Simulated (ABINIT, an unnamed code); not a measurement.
## A GW run on HgO (P3_121) in ABINIT, with inputs changed

A base run on HgO (P3_121), then changed inputs.

Method: PBEsol and many-body steps on it, plane waves, in ABINIT 10.8.3.

## (1) Starting point

Symmetry: P3_121, No. 152, trigonal system. Conventional cell: a = 3.615 Å, b = 3.615 Å, c = 8.835 Å, α = 90.00°, β = 90.00°, γ = 120.00°. Nearest to Hg lie 2 O at 2.06 Å. Nearest to O lie 2 Hg at 2.06 Å. Farther neighbours and most contacts between anions are not listed.

The cell and positions are those that the Materials Project relaxed with its own functionals (PBE, PBE+U or r2SCAN), kept fixed. Spin-orbit coupling is left out unless a step names it.

## (2) Screening, 3×3×2 mesh, 160 bands, screening to 141.5 eV

This step: ABINIT 10.8.3; RPA screening on PBEsol, plane waves, norm-conserving pseudopotentials.

The RPA dielectric matrix is built and inverted for each q.

File run.abi:

```
acell 3*1.0 Angstrom
rprim 
  3.614986260917 0.000000000021 0.000000000000
  -1.807493130477 3.130669936275 0.000000000000
  0.000000000000 0.000000000000 8.835367634000
ntypat 2
znucl 80 8
natom 6
typat 1 1 1 2 2 2
xred 
  0.240272300000 0.240272300000 0.500000000000
  0.000000000000 0.759727700000 0.166666666667
  0.759727700000 -0.000000000000 0.833333333333
  0.540606440000 0.540606440000 0.000000000000
  0.000000000000 0.459393560000 0.666666666667
  0.459393560000 -0.000000000000 0.333333333333
pp_dirpath "pseudos"
pseudos "Hg.upf, O.upf"
ecut 36
ngkpt 3 3 2
nshiftk 1
shiftk 0 0 0
kptopt 1
chksymbreak 0
istwfk *1
occopt 1
irdwfk 1
optdriver 3
nband 160
ecuteps 5.2
inclvkb 2
awtr 1
symchi 1
indata_prefix "in"
outdata_prefix "out"
tmpdata_prefix "tmp"
```

Command:

```bash
> OMP_NUM_THREADS=1 mpirun -n 8 abinit run.abi > log
```

Log:

```text
.Version 10.8.3 of ABINIT. v10.8.2 released Aug 2026.

 Symmetries : space group P3_1 2 1 (#152); Bravais hP (primitive hexag.)
[... echo of the input left out ...]
== DATASET  1 ==================================================================
-   mpi_nproc: 8, omp_nthreads: 1 (-1 if OMP is not activated)

--- !DatasetInfo
iteration_state: {dtset: 1, }
dimensions: {natom: 6, nkpt: 6, mband: 160, nsppol: 1, nspinor: 1, nspden: 1, mpw: 6976, }
cutoff_energies: {ecut:  36.0, pawecutdg:  -1.0, }
electrons: {nelect:   7.80000000E+01, charge:   0.00000000E+00, occopt:   1.00000000E+00, tsmear:   1.00000000E-02, }

 SCREENING: Calculation of the susceptibility and dielectric matrices

 Based on a program developped by R.W. Godby, V. Olevano, G. Onida, and L. Reining.
 Incorporated in ABINIT by V. Olevano, G.-M. Rignanese, and M. Torrent.
.Using double precision arithmetic ; gwpc =  8

[... cell and pseudopotentials left out ...]
--------------------------------------------------------------------------------

 ==== K-mesh for the wavefunctions ====
 Number of points in the irreducible wedge :     6
[... list of points left out ...]
 Together with  6 symmetry operations and time-reversal symmetry
 yields    18 points in the full Brillouin Zone.

 ==== Q-mesh for the screening function ====
 Number of points in the irreducible wedge :     6
[... list of points left out ...]
 Together with  6 symmetry operations and time-reversal symmetry
 yields    18 points in the full Brillouin Zone.

 setmesh: FFT mesh size selected  =    25x   25x   72
          total number of points  =        45000

 vcoul_init : cutoff-mode = AUXILIARY_FUNCTION
 q-points for optical limit:   1
     1)      0.000010    0.000020    0.000030

- screening: taking advantage of time-reversal symmetry
- Maximum band index for partially occupied states nbvw = 39
- Remaining bands to be divided among processors   nbcw = 121
- Number of bands treated by each node ~15

 Number of electrons calculated from density =   78.0000; Expected =   78.0000
 average of density, n =  0.115592
 r_s =    1.2735
 omega_plasma =   32.7960 [eV]

 calculating chi0 at frequencies [eV] :
  1    0.000000E+00    0.000000E+00
  2    0.000000E+00    3.279596E+01

--------------------------------------------------------------------------------
  q-point number  1        q = ( 0.000000, 0.000000, 0.000000) [r.l.u.]
--------------------------------------------------------------------------------
[... chi0 elements left out ...]
 For q-point:  0.000010 0.000020 0.000030
  dielectric constant =   5.6527
  dielectric constant without local fields =   6.6897

  Average fulfillment of the sum rule on Im[epsilon] for q-point    1 :     65.37  [%]
[... wings left out ...]
  q-point number  2        q = ( 0.333333, 0.000000, 0.000000) [r.l.u.]
--------------------------------------------------------------------------------
[... chi0 elements left out ...]
  Average fulfillment of the sum rule on Im[epsilon] for q-point    2 :     66.21  [%]

 [... 4 further q-points ...]
```

It took 62 s on 8 MPI ranks of Arm Neoverse V2, shared host; peak memory 3.2 GiB; 8.2 min of CPU time.

This step gave:

```yaml
eps_infinity_with_local_fields_on_this_mesh_along_the_program_s_q_direction: 5.653
the_same_without_local_fields: 6.690
plasma_frequency: 32.80 eV
plane_waves_in_the_screening_matrix: 413
```

Local fields lower ε∞ by 16 %. On a Γ-centred mesh this coarse the value itself is usually too large, while a short band sum pulls it down.

## (3) Base

The self-energy is evaluated for the states that the input lists, and the levels follow from it, in one-shot runs by the linearised quasiparticle equation.

This step: G0W0 on PBEsol, plane waves, norm-conserving pseudopotentials.

Changes to run.abi since step 2:

```diff
@@ -27,8 +27,17 @@
 irdwfk 1
-optdriver 3
+optdriver 4
 nband 160
+gwcalctyp 0
+ecutsigx 36
+symsigma 1
+nkptgw 2
+kptgw 
+  0.3333333333 0.0000000000 0.5000000000
+  0.0000000000 0.0000000000 0.0000000000
+bdgw 
+  38 41
+  38 42
 ecuteps 5.2
-inclvkb 2
-awtr 1
-symchi 1
+irdscr 1
+ppmodel 1
 indata_prefix "in"
```

Log:

```text
.Version 10.8.3 of ABINIT. v10.8.2 released Aug 2026.

 Symmetries : space group P3_1 2 1 (#152); Bravais hP (primitive hexag.)
[... echo of the input left out ...]
== DATASET  1 ==================================================================
-   mpi_nproc: 8, omp_nthreads: 1 (-1 if OMP is not activated)

--- !DatasetInfo
iteration_state: {dtset: 1, }
dimensions: {natom: 6, nkpt: 6, mband: 160, nsppol: 1, nspinor: 1, nspden: 1, mpw: 6976, }
cutoff_energies: {ecut:  36.0, pawecutdg:  -1.0, }
electrons: {nelect:   7.80000000E+01, charge:   0.00000000E+00, occopt:   1.00000000E+00, tsmear:   1.00000000E-02, }

 SIGMA: Calculation of the GW corrections

 Based on a program developped by R.W. Godby, V. Olevano, G. Onida, and L. Reining.
 Incorporated in ABINIT by V. Olevano, G.-M. Rignanese, and M. Torrent.
.Using double precision arithmetic ; gwpc =  8

[... cell and pseudopotentials left out ...]
--------------------------------------------------------------------------------

 ==== K-mesh for the wavefunctions ====
 Number of points in the irreducible wedge :     6
[... list of points left out ...]
 Together with  6 symmetry operations and time-reversal symmetry
 yields    18 points in the full Brillouin Zone.

 ==== Q-mesh for screening function ====
 Number of points in the irreducible wedge :     6
[... list of points left out ...]
 Together with  6 symmetry operations and time-reversal symmetry
 yields    18 points in the full Brillouin Zone.

 vcoul_init : cutoff-mode = AUXILIARY_FUNCTION
 q-points for optical limit:   1
     1)      0.000010    0.000020    0.000030
 setmesh: FFT mesh size selected  =    32x   32x   96
          total number of points  =        98304

 Number of electrons calculated from density =   78.0000; Expected =   78.0000
 average of density, n =  0.115592
 r_s =    1.2735
 omega_plasma =   32.7960 [eV]

 === KS Band Gaps ===
  >>>> For spin  1
   Minimum direct gap =   1.3621 [eV], located at k-point      :   0.0000  0.0000  0.0000
   Fundamental gap    =   1.3316 [eV], Top of valence bands at :   0.3333  0.0000  0.5000
                                       Bottom of conduction at :   0.0000  0.0000  0.0000
 SIGMA fundamental parameters:
 PLASMON POLE MODEL  1
 number of plane-waves for SigmaX                 6939
 number of plane-waves for SigmaC and W            413
 number of plane-waves for wavefunctions          6939
 number of bands                                   160
 number of independent spin polarizations            1
 number of spinorial components                      1
 number of k-points in IBZ                           6
 number of q-points in IBZ                           6
 number of symmetry operations                       6
 number of k-points in BZ                           18
 number of q-points in BZ                           18
 number of frequencies for dSigma/dE                 9
 frequency step for dSigma/dE [eV]                0.25
 number of omega for Sigma on real axis              0
 max omega for Sigma on real axis  [eV]           0.00
 zcut for avoiding poles [eV]                     0.10

 EPSILON^-1 parameters (SCR file):
 dimension of the eps^-1 matrix on file            413
 dimension of the eps^-1 matrix used               413
 number of plane-waves for wavefunctions          6939
 number of bands                                   160
 number of q-points in IBZ                           6
 number of frequencies                               2
 number of real frequencies                          1
 number of imag frequencies                          1

 matrix elements of self-energy operator (all in [eV])

 Perturbative Calculation

--- !SelfEnergy_ee
iteration_state: {dtset: 1, }
kpoint     : [   0.333,    0.000,    0.500, ]
spin       : 1
KS_gap     :    2.959
QP_gap     :    4.094
Delta_QP_KS:    1.135
data: !SigmaeeData |
     Band     E0 <VxcDFT>   SigX SigC(E0)      Z dSigC/dE  Sig(E)    E-E0       E
       38   4.864 -19.910 -24.440   4.668   0.782  -0.278 -19.801   0.108   4.972
       39   5.468 -20.469 -24.876   4.619   0.784  -0.276 -20.303   0.166   5.634
       40   8.426 -17.785 -13.726  -2.458   0.813  -0.230 -16.484   1.302   9.728
       41   8.630 -16.635 -12.648  -2.507   0.815  -0.227 -15.428   1.206   9.837

--- !SelfEnergy_ee
iteration_state: {dtset: 1, }
kpoint     : [   0.000,    0.000,    0.000, ]
spin       : 1
KS_gap     :    1.362
QP_gap     :    2.351
Delta_QP_KS:    0.989
data: !SigmaeeData |
     Band     E0 <VxcDFT>   SigX SigC(E0)      Z dSigC/dE  Sig(E)    E-E0       E
       38   5.437 -20.565 -25.239   4.950   0.776  -0.289 -20.351   0.214   5.651
       39   5.437 -20.565 -25.239   4.950   0.776  -0.289 -20.351   0.214   5.651
       40   6.799 -20.737 -18.625  -0.612   0.802  -0.247 -19.535   1.203   8.002
       41   8.898 -16.825 -12.687  -2.644   0.816  -0.226 -15.606   1.219  10.118
       42   8.898 -16.825 -12.687  -2.644   0.816  -0.226 -15.606   1.219  10.118

== END DATASET(S) ==============================================================
================================================================================

 -outvars: echo values of variables after computation  --------
           etotal      0.0000000000E+00
            nband         160
             nkpt           6
          spgroup         152
 [... the other variables as echoed above ...]

 Calculation completed.
```

The job ended after 14 s (8 MPI ranks; peak memory 2 GiB).

This step gave:

| Item | Value |
| --- | --- |
| G0W0 gap on the points computed | 2.351 eV |
| starting gap on the mesh | 1.331 eV |
| k of the valence top | 0, 0, 0 |
| k of the conduction bottom | 0, 0, 0 |
| Z at the valence top | 0.776 |
| Z at the conduction bottom | 0.802 |
| least direct G0W0 gap on the computed points | 2.351 eV |

The gap on the mesh goes from 1.33 eV to 2.35 eV, a correction of +1.02 eV.

## (4) Fewer bands in the self-energy

Changes to run.abi since step 3:

```diff
@@ -28,3 +28,3 @@
 optdriver 4
-nband 160
+nband 49
 gwcalctyp 0
```

Log:

```text
.Version 10.8.3 of ABINIT. v10.8.2 released Aug 2026.

 Symmetries : space group P3_1 2 1 (#152); Bravais hP (primitive hexag.)
[... echo of the input left out ...]
== DATASET  1 ==================================================================
-   mpi_nproc: 8, omp_nthreads: 1 (-1 if OMP is not activated)

--- !DatasetInfo
iteration_state: {dtset: 1, }
dimensions: {natom: 6, nkpt: 6, mband: 49, nsppol: 1, nspinor: 1, nspden: 1, mpw: 6976, }
cutoff_energies: {ecut:  36.0, pawecutdg:  -1.0, }
electrons: {nelect:   7.80000000E+01, charge:   0.00000000E+00, occopt:   1.00000000E+00, tsmear:   1.00000000E-02, }

 SIGMA: Calculation of the GW corrections

 Based on a program developped by R.W. Godby, V. Olevano, G. Onida, and L. Reining.
 Incorporated in ABINIT by V. Olevano, G.-M. Rignanese, and M. Torrent.
.Using double precision arithmetic ; gwpc =  8

[... cell and pseudopotentials left out ...]
--------------------------------------------------------------------------------

 ==== K-mesh for the wavefunctions ====
 Number of points in the irreducible wedge :     6
[... list of points left out ...]
 Together with  6 symmetry operations and time-reversal symmetry
 yields    18 points in the full Brillouin Zone.

 ==== Q-mesh for screening function ====
 Number of points in the irreducible wedge :     6
[... list of points left out ...]
 Together with  6 symmetry operations and time-reversal symmetry
 yields    18 points in the full Brillouin Zone.

 vcoul_init : cutoff-mode = AUXILIARY_FUNCTION
 q-points for optical limit:   1
     1)      0.000010    0.000020    0.000030
 setmesh: FFT mesh size selected  =    32x   32x   96
          total number of points  =        98304

 Number of electrons calculated from density =   78.0000; Expected =   78.0000
[...]
number of omega for Sigma on real axis              0
 max omega for Sigma on real axis  [eV]           0.00
 zcut for avoiding poles [eV]                     0.10

 EPSILON^-1 parameters (SCR file):
 dimension of the eps^-1 matrix on file            413
 dimension of the eps^-1 matrix used               413
 number of plane-waves for wavefunctions          6939
 number of bands                                   160
 number of q-points in IBZ                           6
 number of frequencies                               2
 number of real frequencies                          1
 number of imag frequencies                          1

 matrix elements of self-energy operator (all in [eV])

 Perturbative Calculation

--- !SelfEnergy_ee
iteration_state: {dtset: 1, }
kpoint     : [   0.333,    0.000,    0.500, ]
spin       : 1
KS_gap     :    2.959
QP_gap     :    4.300
Delta_QP_KS:    1.341
data: !SigmaeeData |
     Band     E0 <VxcDFT>   SigX SigC(E0)      Z dSigC/dE  Sig(E)    E-E0       E
       38   4.864 -19.910 -24.440   5.771   0.793  -0.261 -18.926   0.984   5.848
       39   5.468 -20.469 -24.876   5.744   0.795  -0.258 -19.405   1.064   6.531
       40   8.426 -17.785 -13.726  -1.159   0.829  -0.206 -15.381   2.405  10.831
[...]
--- !SelfEnergy_ee
iteration_state: {dtset: 1, }
kpoint     : [   0.000,    0.000,    0.000, ]
spin       : 1
KS_gap     :    1.362
QP_gap     :    2.379
Delta_QP_KS:    1.017
data: !SigmaeeData |
     Band     E0 <VxcDFT>   SigX SigC(E0)      Z dSigC/dE  Sig(E)    E-E0       E
[...]
41   8.898 -16.825 -12.687  -1.333   0.833  -0.201 -14.488   2.336  11.235
       42   8.898 -16.825 -12.687  -1.333   0.833  -0.201 -14.488   2.336  11.235

== END DATASET(S) ==============================================================
================================================================================

 -outvars: echo values of variables after computation  --------
           etotal      0.0000000000E+00
            nband          49
             nkpt           6
          spgroup         152
 [... the other variables as echoed above ...]

 Calculation completed.
```

Elapsed: 7.1 s, on 8 MPI ranks; peak memory 1.7 GiB; 55 s of CPU time.

Numbers from this step:

| Item | Value |
| --- | --- |
| G0W0 gap on the points computed | 2.375 eV |
| starting gap on the mesh | 1.331 eV |
| k of the valence top | 0.3333, 0, 0.5 |
| k of the conduction bottom | 0, 0, 0 |
| Z at the valence top | 0.795 |
| Z at the conduction bottom | 0.814 |
| least direct G0W0 gap on the computed points | 2.380 eV |

[end of part 1 of 2]

[Paths, hosts, dates, memory and timing lines, banners, echoed tables and standing remarks are left out of the program output.]

[Logs are printed without paths, hosts, clocks, repeated set-up lines and the standing remarks that a program may print on its own settings, such as how far it seeks lower states.]

[Runs of the session that timed out or met a known fault of the program may be left out.]

[Hosts, paths, dates, database ids (printed as entryN), source tags and the programs' standing remarks are cut or masked in the printed files.]

[G0W0 gaps are taken among the corrected bands and points alone; a level outside them can change the order at an edge.]

[Where the unnamed code stands beside ABINIT at settings called matched, ABINIT's density can come from a denser mesh and the files from another edition; pairs whose starting gaps differed by over 0.03 eV were left out, so agreement reads better than it is.]
